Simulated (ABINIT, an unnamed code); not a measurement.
Two runs on BaTiO3 (P4mm).

```xyz
5
Lattice="3.9905 0.0000 0.0000 0.0000 3.9905 0.0000 0.0000 0.0000 4.0230" Properties=species:S:1:pos:R:3 pbc="T T T"
Ba    0.0000    0.0000    0.0000
Ti    1.9952    1.9952    2.1000
O     1.9952    1.9952    3.9385
O     1.9952    0.0000    1.9632
O     0.0000    1.9952    1.9632
```

The cell and positions come from the Crystallography Open Database and are kept as given unless a step says otherwise. Spin-orbit coupling is left out unless a run names it.

The first (ABINIT, G0W0 on PBE, norm-conserving files, 4×4×4 mesh, 140 bands, screening to 141.5 eV, Godby-Needs plasmon pole) moved the gap on the mesh from 1.85 eV to 3.35 eV.

**Question.** What gap does the second give (unnamed code, G0W0 on PBE, norm-conserving files, 4×4×4 mesh, 140 bands, screening to 141.5 eV, contour deformation)?

3.38 eV, that is +0.03 eV from the first. The starting gaps already differ by +0.02 eV, and the corrections by +0.01 eV.

In the G0W0 run levels were corrected at 2 k points alone, so a gap called «on the mesh» is the least over those, and an edge elsewhere would be missed.

The 4×4×4 mesh is coarse for this cell (its supercell is 16 Å along the shortest edge). The RPA ε∞ on it, from the PBE start, is 5.60 and 6.20; such meshes misread the long-range screening, most where the gap is narrow.

Measured cost of this study's runs, whether or not they are used above (PBE, BaTiO3, 5 atoms), on shared hosts:

| program | run | k-mesh | cutoff | bands | empty bands | screening cutoff | frequencies | hardware | wall time |
| --- | --- | --- | --- | --- | --- | --- | --- | --- | --- |
| unnamed code | G0W0 | 4×4×4 | 1034 eV | – | 120 | 141.5 eV | contour deformation | 4 threads of Arm Neoverse V1 | 63 s |

Each time is that of one step. Some steps read the files of earlier runs, which need not all be listed here.

[Paths, hosts, dates, memory and timing lines, banners, echoed tables and standing remarks are left out of the program output.]

[Logs are printed without paths, hosts, clocks, repeated set-up lines and the standing remarks that a program may print on its own settings, such as how far it seeks lower states.]

[Runs of the session that timed out or met a known fault of the program may be left out.]

[Hosts, paths, dates, database ids (printed as entryN), source tags and the programs' standing remarks are cut or masked in the printed files.]

[G0W0 gaps are taken among the corrected bands and points alone; a level outside them can change the order at an edge.]

[Where the unnamed code stands beside ABINIT at settings called matched, ABINIT's density can come from a denser mesh and the files from another edition; pairs whose starting gaps differed by over 0.03 eV were left out, so agreement reads better than it is.]
